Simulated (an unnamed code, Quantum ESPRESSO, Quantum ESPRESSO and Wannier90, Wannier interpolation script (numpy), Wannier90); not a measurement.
**LiTiTe2: anomalous Hall and Nernst conductivities from Wannier functions**

Wanted: a Wannier model of LiTiTe2 with spin–orbit coupling, checked against the run, and its Hall response.

Method: PBE, plane waves, spinors with spin–orbit coupling; Wannier interpolation, in Quantum ESPRESSO and Wannier90.

**1. Set-up**

Symmetry: P-3m1, No. 164, trigonal system. Conventional cell: a = 4.002 Å, b = 4.002 Å, c = 6.879 Å, α = 90.00°, β = 90.00°, γ = 120.00°. Nearest to Li lie 6 Te at 2.93 Å. Ti has 6 Te at 2.83 Å nearest. Te has 3 Ti at 2.83 Å and 3 Li at 2.93 Å nearest. Farther neighbours and most contacts between anions are not listed.

The cell is taken from the Materials Project. The cell comes from a database of computed structures and need not be a phase that has been made.

**2. Self-consistent run**

Without spin–orbit coupling the anomalous Hall conductivity of a collinear magnet vanishes, so the run uses two-component states. It also sets the energy scale for the windows of the Wannier step. With the coupling on, the direction of the moments lowers the symmetry and decides which components may be finite.

Starting order: parallel moments, majority spin along (0.00, 0.00, 1.00).

scf.in

```
&control
  calculation = 'scf', prefix = 'w', outdir = './tmp', pseudo_dir = './pseudo'
/
&system
  ibrav = 0, nat = 4, ntyp = 3
  ecutwfc = 71
  occupations = 'smearing', smearing = 'fd', degauss = 0.003675
  nbnd = 61
  noncolin = .true., lspinorb = .true.
  starting_magnetization(2) = 0.125, angle1(2) = 0.0000, angle2(2) = 0.0000
/
&electrons
  conv_thr = 1e-09, mixing_beta = 0.4, mixing_mode = 'plain', electron_maxstep = 100
/
CELL_PARAMETERS angstrom
 4.00214553 0.00000000 0.00000000
 -2.00107277 3.46595970 0.00000000
 0.00000000 0.00000000 6.87854798
ATOMIC_SPECIES
 Li 1.0 Li.upf
 Ti 1.0 Ti.upf
 Te 1.0 Te.upf
ATOMIC_POSITIONS crystal
 Li 0.00000000 0.00000000 0.50000000
 Ti 0.00000000 0.00000000 0.00000000
 Te 0.33333333 0.66666667 0.23863635
 Te 0.66666667 0.33333333 0.76136365
K_POINTS automatic
 6 6 3 0 0 0
```

The run is started by

```
$ OMP_NUM_THREADS=1 mpirun -n 4 pw.x -nk 4 -in scf.in > scf.out
```

Output:

```text
[excerpt: banner, timings and solver notes left out]
Program PWSCF v.7.5 starts
     bravais-lattice index     =            0
     lattice parameter (alat)  =       7.5630  a.u.
     unit-cell volume          =     643.8871 (a.u.)^3
     number of atoms/cell      =            4
     number of atomic types    =            3
     number of electrons       =        47.00
     number of Kohn-Sham states=           61
     kinetic-energy cutoff     =      71.0000  Ry
     charge density cutoff     =     284.0000  Ry
     scf convergence threshold =      1.0E-09
     mixing beta               =       0.4000
     number of iterations used =            8  plain     mixing
     Exchange-correlation= PBE
                           (   1   4   3   4   0   0   0)
     Noncollinear calculation with spin-orbit
     celldm(1)=   7.562959  celldm(2)=   0.000000  celldm(3)=   0.000000
     celldm(4)=   0.000000  celldm(5)=   0.000000  celldm(6)=   0.000000
     crystal axes: (cart. coord. in units of alat)
               a(1) = (   1.000000   0.000000   0.000000 )
               a(2) = (  -0.500000   0.866025   0.000000 )
               a(3) = (   0.000000   0.000000   1.718715 )
     reciprocal axes: (cart. coord. in units 2 pi/alat)
               b(1) = (  1.000000  0.577350 -0.000000 )
               b(2) = (  0.000000  1.154701  0.000000 )
               b(3) = (  0.000000 -0.000000  0.581830 )
     PseudoPot. # 1 for Li read from file:
     ./pseudo/Li.upf
     Pseudo is Norm-conserving, Zval =  3.0
     Generated using ONCVPSP code by D. R. Hamann
     PseudoPot. # 2 for Ti read from file:
     ./pseudo/Ti.upf
     Pseudo is Norm-conserving + core correction, Zval = 12.0
     Generated using ONCVPSP code by D. R. Hamann
     PseudoPot. # 3 for Te read from file:
     ./pseudo/Te.upf
     Pseudo is Norm-conserving + core correction, Zval = 16.0
     Generated using ONCVPSP code by D. R. Hamann
     atomic species   valence    mass     pseudopotential
     Li                3.00     1.00000     Li( 1.00)
     Ti               12.00     1.00000     Ti( 1.00)
     Te               16.00     1.00000     Te( 1.00)
     12 Sym. Ops., with inversion, found
   Cartesian axes
     site n.     atom                  positions (alat units)
         1        Li     tau(   1) = (   0.0000000   0.0000000   0.8593576  )
[... cut ...]
    10.1425  10.2188  10.6830  10.8801  11.0635  11.4529  11.8189  12.0823
    14.3320  14.5621  14.7148  14.8911  15.5521
          k = 0.0000 0.3849-0.1939 (  6509 PWs)   bands (ev):
   -48.4330 -47.5815 -37.2475 -37.2462 -28.0342 -28.0333 -28.0276 -28.0266
   -28.0260 -28.0250 -28.0246 -28.0235 -26.5745 -26.5732 -26.5705 -26.5689
   -26.5677 -26.5647 -26.5629 -26.5610 -26.5576 -26.5564 -26.5553 -26.5543
   -25.0155 -24.7941 -24.5104 -23.9899 -23.6985 -23.6220  -1.8209  -1.8108
    -1.5180  -1.4908   5.0276   5.1037   5.3454   5.4573   6.4819   6.5729
     7.0063   7.0505   7.3413   7.4486   7.8472   7.9176   9.0854   9.8788
     9.9522  10.0714  10.8399  10.8827  11.5066  11.6482  11.8860  12.1193
    13.1362  13.3392  14.0528  14.2432  14.3773
          k =-0.1667 0.4811-0.1939 (  6509 PWs)   bands (ev):
   -48.4327 -47.5812 -37.2474 -37.2461 -28.0339 -28.0329 -28.0273 -28.0262
   -28.0259 -28.0249 -28.0246 -28.0234 -26.5738 -26.5725 -26.5709 -26.5686
   -26.5676 -26.5650 -26.5623 -26.5604 -26.5574 -26.5562 -26.5548 -26.5541
   -25.0191 -24.7924 -24.5145 -23.9927 -23.7027 -23.6199  -1.4746  -1.4508
    -1.3640  -1.3354   4.6952   4.8127   5.0725   5.1419   6.3026   6.3910
     6.6667   6.7445   6.9692   7.0685   7.3555   7.4517   9.4989   9.8230
    10.0228  10.2676  10.6694  10.9218  11.0126  11.4684  11.9056  12.3031
    13.0909  13.2739  14.1407  14.3576  14.6003
     the Fermi energy is     9.6299 ev
!    total energy              =    -552.59082366 Ry
     estimated scf accuracy    <          7.2E-10 Ry
     smearing contrib. (-TS)   =      -0.00105351 Ry
     internal energy E=F+TS    =    -552.58977014 Ry
     The total energy is F=E-TS. E is the sum of the following terms:
     one-electron contribution =    -269.09652757 Ry
     hartree contribution      =     148.05673363 Ry
     xc contribution           =    -119.36713458 Ry
     ewald contribution        =    -312.18284162 Ry
     total magnetization       =     0.00    -0.00     0.94 Bohr mag/cell
     absolute magnetization    =     1.19 Bohr mag/cell
     convergence has been achieved in  39 iterations
     XML data file, charge density, pseudopotentials, collected wavefunctions
     Called by init_run:
     Called by electrons:
     Called by c_bands:
     Called by *egterg:
     Called by h_psi:
                                        0.00s GPU  (    1253 calls)
     General routines
     Parallel routines
=------------------------------------------------------------------------------=
   JOB DONE.
=------------------------------------------------------------------------------=
=------------------------------------------------------------------------------=
   JOB DONE.
=------------------------------------------------------------------------------=
```

It took 6.3 min on 4 MPI ranks of Arm Neoverse V2, shared host; 25 min of CPU time.

Read from the output:

```yaml
fermi_energy: 9.630 eV
magnetization: 0, 0, 0.94 μB
absolute_magnetization: 1.19 μB
```

Spin moment in the sphere by atom:

| atom | x (μB) | y (μB) | z (μB) | size |
| --- | --- | --- | --- | --- |
| Li1 | 0.000 | 0.000 | 0.001 | 0.001 |
| Ti2 | 0.000 | 0.000 | 0.830 | 0.830 |
| Te3 | 0.000 | 0.000 | -0.040 | 0.040 |
| Te4 | 0.000 | 0.000 | -0.040 | 0.040 |

The run ends ferromagnetic, in the typed pattern.

**3. Reference path**

A path that lies mostly off the mesh serves as the test of the interpolation.

bands.in

```
&control
  calculation = 'bands', prefix = 'w', outdir = './tmp', pseudo_dir = './pseudo', verbosity = 'low'
/
&system
  ibrav = 0, nat = 4, ntyp = 3
  ecutwfc = 71
  occupations = 'smearing', smearing = 'fd', degauss = 0.003675
  nbnd = 61
  noncolin = .true., lspinorb = .true.
  starting_magnetization(2) = 0.125, angle1(2) = 0.0000, angle2(2) = 0.0000
/
&electrons
  conv_thr = 1e-09, mixing_beta = 0.4, mixing_mode = 'plain', electron_maxstep = 100, diago_full_acc = .true.
/
CELL_PARAMETERS angstrom
 4.00214553 0.00000000 0.00000000
 -2.00107277 3.46595970 0.00000000
 0.00000000 0.00000000 6.87854798
ATOMIC_SPECIES
 Li 1.0 Li.upf
 Ti 1.0 Ti.upf
 Te 1.0 Te.upf
ATOMIC_POSITIONS crystal
 Li 0.00000000 0.00000000 0.50000000
 Ti 0.00000000 0.00000000 0.00000000
 Te 0.33333333 0.66666667 0.23863635
 Te 0.66666667 0.33333333 0.76136365
K_POINTS crystal_b
6
 0.00000000 0.00000000 0.00000000 10
 0.50000000 0.00000000 0.00000000 10
 0.33333333 0.33333333 0.00000000 10
 0.00000000 0.00000000 0.00000000 10
 0.00000000 0.00000000 0.50000000 10
 0.50000000 0.00000000 0.50000000 10
```

The run is started by

```
$ OMP_NUM_THREADS=1 mpirun -n 4 pw.x -nk 4 -in bands.in > bands.out
```

Output:

```text
[excerpt: banner, timings and solver notes left out]
[banner, memory and clock lines left out]
     bravais-lattice index     =            0
     lattice parameter (alat)  =       7.5630  a.u.
     unit-cell volume          =     643.8871 (a.u.)^3
     number of atoms/cell      =            4
     number of atomic types    =            3
     number of electrons       =        47.00
     number of Kohn-Sham states=           61
     kinetic-energy cutoff     =      71.0000  Ry
     charge density cutoff     =     284.0000  Ry
     Exchange-correlation= PBE
[...]
-28.0257 -28.0253 -28.0243 -28.0234 -26.5744 -26.5724 -26.5714 -26.5688
   -26.5673 -26.5637 -26.5634 -26.5598 -26.5574 -26.5559 -26.5549 -26.5539
   -25.0193 -24.7925 -24.5145 -23.9930 -23.7026 -23.6200  -1.4586  -1.4324
    -1.3580  -1.3304   4.1959   4.3265   4.8444   4.8953   6.5285   6.6277
     7.0525   7.1789   7.5048   7.5228   8.0704   8.0834   8.7742   9.5380
     9.9036  10.1057  10.7736  11.0361  11.2319  11.6773  11.8817  12.2746
    12.6134  12.8350  12.8867  12.9240  13.7258
     XML data file, pseudopotentials, collected wavefunctions
                                        0.00s GPU  (     732 calls)
                                        0.00s GPU  (     732 calls)
```

Run time: 3.2 min. Hardware: 4 MPI ranks; 13 min of CPU time.

**4. States on the Wannier mesh**

This interface needs every point of a uniform mesh, without symmetry, and many empty states for the outer window.

nscf.in

```
&control
  calculation = 'nscf', prefix = 'w', outdir = './tmp', pseudo_dir = './pseudo', verbosity = 'low'
/
&system
  ibrav = 0, nat = 4, ntyp = 3
  ecutwfc = 71
  occupations = 'smearing', smearing = 'fd', degauss = 0.003675
  nbnd = 74
  noncolin = .true., lspinorb = .true.
  starting_magnetization(2) = 0.125, angle1(2) = 0.0000, angle2(2) = 0.0000
  nosym = .true., noinv = .true.
/
&electrons
  conv_thr = 1e-09, mixing_beta = 0.4, mixing_mode = 'plain', electron_maxstep = 100, diago_full_acc = .true.
/
CELL_PARAMETERS angstrom
 4.00214553 0.00000000 0.00000000
 -2.00107277 3.46595970 0.00000000
 0.00000000 0.00000000 6.87854798
ATOMIC_SPECIES
 Li 1.0 Li.upf
 Ti 1.0 Ti.upf
 Te 1.0 Te.upf
ATOMIC_POSITIONS crystal
 Li 0.00000000 0.00000000 0.50000000
 Ti 0.00000000 0.00000000 0.00000000
 Te 0.33333333 0.66666667 0.23863635
 Te 0.66666667 0.33333333 0.76136365
K_POINTS crystal
48
 0.0000000000 0.0000000000 0.0000000000 0.02083333
 0.0000000000 0.0000000000 0.3333333333 0.02083333
 0.0000000000 0.0000000000 0.6666666667 0.02083333
 ... (the rest of the uniform mesh)
```

The run is started by

```
$ OMP_NUM_THREADS=1 mpirun -n 4 pw.x -nk 4 -in nscf.in > nscf.out
```

Output:

```text
[excerpt: banner, timings and solver notes left out]
[banner, memory and clock lines left out]
     bravais-lattice index     =            0
     lattice parameter (alat)  =       7.5630  a.u.
     unit-cell volume          =     643.8871 (a.u.)^3
     number of atoms/cell      =            4
     number of atomic types    =            3
     number of electrons       =        47.00
     number of Kohn-Sham states=           74
     kinetic-energy cutoff     =      71.0000  Ry
     charge density cutoff     =     284.0000  Ry
[...]
6.5494   6.6266   6.8751   6.9766   7.4474   7.5418   9.5560   9.8347
    10.0101  10.3949  10.6073  10.8840  10.9381  11.4329  11.7388  12.1120
    13.4630  13.6748  13.9310  14.1629  14.7955  14.9574  15.8547  15.9137
    16.3654  16.4986  16.7837  16.9762  17.1686  17.3543  18.1812  18.2987
    19.0314  19.1406
     the Fermi energy is     9.6264 ev
     (compare with:     9.6299 eV, computed in scf)
     XML data file, pseudopotentials, collected wavefunctions
                                        0.00s GPU  (     560 calls)
                                        0.00s GPU  (     560 calls)
```

Wall time 3 min (4 MPI ranks); 12 min of CPU time.

**5. The interface to Wannier90**

Overlaps between neighbouring points give spreads and the position operator; the spin matrices serve the spin current.

pw2wan.in

```
&inputpp
  outdir = './tmp', prefix = 'w', seedname = 'w'
  write_mmn = .true., write_amn = .true., write_spn = .true., spn_formatted = .true.
/
```

The run is started by

```
$ OMP_NUM_THREADS=1 mpirun -n 4 pw2wannier90.x -in pw2wan.in > pw2wannier90.out
```

Output:

```text
[excerpt: banner, timings and solver notes left out]
[banner, memory and clock lines left out]
     Reading nscf_save data
     ./tmp/w.save/
     IMPORTANT: XC functional enforced from input :
     Exchange-correlation= PBE
                           (   1   4   3   4   0   0   0)
     Any further DFT definition will be discarded
     Please, verify this is what you really want
     Reading collected, re-writing distributed wavefunctions
      Spin CASE ( non-collinear )
  Wannier mode is: standalone
  -----------------
  *** Reading nnkp
  -----------------
[...]
0.000000    0.000000    0.000000  2  1  1    1.000000
[... cut ...]
  *** Compute  A projections
  Number of local k points =       48
  AMN calculated
  ---------------
  *** Compute  M
  ---------------
  Number of local k points =       48
  MMN calculated
  ------------------
  *** Compute  Spin
  ------------------
  Number of local k points =       48
  SPIN calculated
  *** Orbital terms are not computed
  *** SHC terms are not computed
  ----------------
  *** Write bands
  ----------------
  *** Plot info is not printed
  *** Parity info is not printed
  ------------
  *** Stop pp
  ------------
     Internal routines:
     Internal routines:
```

Wall time 30 s (4 MPI ranks); 2 min of CPU time.

**6. Another try**

This run tests a mistake that is easy to make.

w.win

```
num_wann = 28
num_bands = 44
exclude_bands = 1-30
dis_win_max = 17.98
dis_froz_max = 15.53
dis_num_iter = 100
dis_conv_tol = 1e-7
dis_mix_ratio = 0.8
num_iter = 0
conv_tol = 1e-6
conv_window = 4
num_print_cycles = 50
guiding_centres = true
spinors = true
spn_formatted = true
write_u_matrices = true
begin projections
f=0.000000,0.000000,0.000000:s;d
f=0.333333,0.666667,0.238636:s;p
f=0.666667,0.333333,0.761364:s;p
end projections
begin unit_cell_cart
ang
 4.00214553 0.00000000 0.00000000
 -2.00107277 3.46595970 0.00000000
 0.00000000 0.00000000 6.87854798
end unit_cell_cart
begin atoms_frac
Li 0.00000000 0.00000000 0.50000000
Ti 0.00000000 0.00000000 0.00000000
Te 0.33333333 0.66666667 0.23863635
Te 0.66666667 0.33333333 0.76136365
end atoms_frac
mp_grid = 4 4 3
begin kpoints
 0.0000000000 0.0000000000 0.0000000000
 0.0000000000 0.0000000000 0.3333333333
 0.0000000000 0.0000000000 0.6666666667
 ... (the rest of the uniform mesh)
end kpoints
```

The run is started by

```
$ OMP_NUM_THREADS=1 wannier90.x w > wannier90_bad.out
```

Output:

```text
[excerpt: banners, tables of k-points and intermediate centres left out]
                                    SYSTEM
                                    ------
                              Lattice Vectors (Ang)
                    a_1     4.002146   0.000000   0.000000
                    a_2    -2.001073   3.465960   0.000000
                    a_3     0.000000   0.000000   6.878548
                   Unit Cell Volume:      95.41423  (Ang^3)
                        Reciprocal-Space Vectors (Ang^-1)
                    b_1     1.569954   0.906413  -0.000000
                    b_2     0.000000   1.812827   0.000000
                    b_3     0.000000  -0.000000   0.913446
 *----------------------------------------------------------------------------*
 |   Site       Fractional Coordinate          Cartesian Coordinate (Ang)     |
 +----------------------------------------------------------------------------+
 | li   1   0.00000   0.00000   0.50000   |    0.00000   0.00000   3.43927    |
 | ti   1   0.00000   0.00000   0.00000   |    0.00000   0.00000   0.00000    |
 | te   1   0.33333   0.66667   0.23864   |   -0.00000   2.31064   1.64147    |
 | te   2   0.66667   0.33333   0.76136   |    2.00107   1.15532   5.23708    |
 *----------------------------------------------------------------------------*
[... cut ...]
 +----------------------------------------------------------------------------+
 | The b-vectors are chosen automatically                                     |
 | The following shells are used:                       1,  2                 |
 +----------------------------------------------------------------------------+
 |                        Shell   # Nearest-Neighbours                        |
 |                        -----   --------------------                        |
 |                          1               2                                 |
 |                          2               6                                 |
 +----------------------------------------------------------------------------+
 | Completeness relation is fully satisfied [Eq. (B1), PRB 56, 12847 (1997)]  |
 +----------------------------------------------------------------------------+
 |                  b_k Vectors (Ang^-1) and Weights (Ang^2)                  |
 |                  ----------------------------------------                  |
 |            No.         b_k(x)      b_k(y)      b_k(z)        w_b           |
 |            ---        --------------------------------     --------        |
 +----------------------------------------------------------------------------+
 |                           b_k Directions (Ang^-1)                          |
 |                           -----------------------                          |
 |            No.           x           y           z                         |
 |            ---        --------------------------------                     |
 +----------------------------------------------------------------------------+
 Starting a new Wannier90 calculation ...
 Reading overlaps from w.mmn
 Reading projections from w.amn
 *------------------------------- DISENTANGLE --------------------------------*
 +----------------------------------------------------------------------------+
 |                              Energy  Windows                               |
 |                              ---------------                               |
 |                   Outer:   -2.79129  to   17.98000  (eV)                   |
 |                   Inner:   -2.79129  to   15.53000  (eV)                   |
 +----------------------------------------------------------------------------+
 ERROR AT K-POINT    1 THERE ARE 34 BANDS INSIDE THE INNER WINDOW AND ONLY28 TARGET BANDS
BANDS: (eV)  -2.79129   -2.78131   -1.66226   -1.63719    4.20319    4.30512    7.05968    7.21789    7.36972    7.57166
   8.44560    8.45190    9.30466    9.30659    9.37311    9.38001    9.38873    9.63253    9.66784   10.25008
  10.25423   10.27549   11.64061   11.90827   11.96166   12.19244   13.08208   13.26958   13.35944   13.54010
  15.30173   15.30891   15.35563   15.37186   16.91496   17.06955   17.20245   17.21018   17.38110   17.42598
  17.61207   17.66038
 Exiting.......
 dis_windows: More states in the frozen window than target WFs
 (rank: 0)
```

The input was rejected at the start.

The program's message: “dis_windows: More states in the frozen window than target WFs”

The fault put into the input: more frozen states than functions.

Every frozen state needs a function of its own, and at some k-point this window holds more states than there are functions. The top of the frozen window has to come down.

[end of part 1 of 3]

[Logs and program files are shortened in this print: banners, set-up blocks, solver, clock and traceback lines can be left out without a mark of their own.]

[Logs are printed without paths, hosts, clocks, repeated set-up lines and the standing remarks that a program may print on its own settings, such as how far it seeks lower states.]

[Hosts, paths, dates, database ids (printed as entryN), source tags and the programs' standing remarks are cut or masked in the printed files.]

[Where a cell is said to come from a database of computed structures, the database is the Materials Project.]

[Lattice constants of own cells that a recipe calls measured were typed without a cited source.]
